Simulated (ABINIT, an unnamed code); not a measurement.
Planning a run of ABINIT 10.8.3 on AlAs (F-43m). The input:

```
acell 3*1.0 Angstrom
rprim 
  0.000000000000 2.830400000000 2.830400000000
  2.830400000000 0.000000000000 2.830400000000
  2.830400000000 2.830400000000 -0.000000000000
ntypat 2
znucl 13 33
natom 2
typat 1 2
xred 
  0.000000000000 0.000000000000 0.000000000000
  0.250000000000 0.250000000000 0.250000000000
pp_dirpath "pseudos"
pseudos "Al.upf, As.upf"
ecut 38
ngkpt 4 4 4
nshiftk 1
shiftk 0 0 0
kptopt 1
chksymbreak 0
istwfk *1
occopt 1
irdwfk 1
optdriver 4
nband 175
gwcalctyp 0
ecutsigx 38
symsigma 1
nkptgw 2
kptgw 
  0.0000000000 0.0000000000 0.0000000000
  0.5000000000 0.5000000000 0.0000000000
bdgw 
  7 13
  8 11
ecuteps 7.8
irdscr 1
ppmodel 1
indata_prefix "in"
outdata_prefix "out"
tmpdata_prefix "tmp"
```

```sh
OMP_NUM_THREADS=1 mpirun -n 4 abinit run.abi > log
```

**Question.** Estimate wall time and host memory on 4 MPI ranks of Arm Neoverse V1, shared host.

It took 28 s; on shared hardware allow 14 s to 56 s. Peak host memory was 1.3 GiB.

[Paths, hosts, dates, memory and timing lines, banners, echoed tables and standing remarks are left out of the program output.]

[Logs are printed without paths, hosts, clocks, repeated set-up lines and the standing remarks that a program may print on its own settings, such as how far it seeks lower states.]

[Runs of the session that timed out or met a known fault of the program may be left out.]

[Hosts, paths, dates, database ids (printed as entryN), source tags and the programs' standing remarks are cut or masked in the printed files.]

[G0W0 gaps are taken among the corrected bands and points alone; a level outside them can change the order at an edge.]

[Where the unnamed code stands beside ABINIT at settings called matched, ABINIT's density can come from a denser mesh and the files from another edition; pairs whose starting gaps differed by over 0.03 eV were left out, so agreement reads better than it is.]
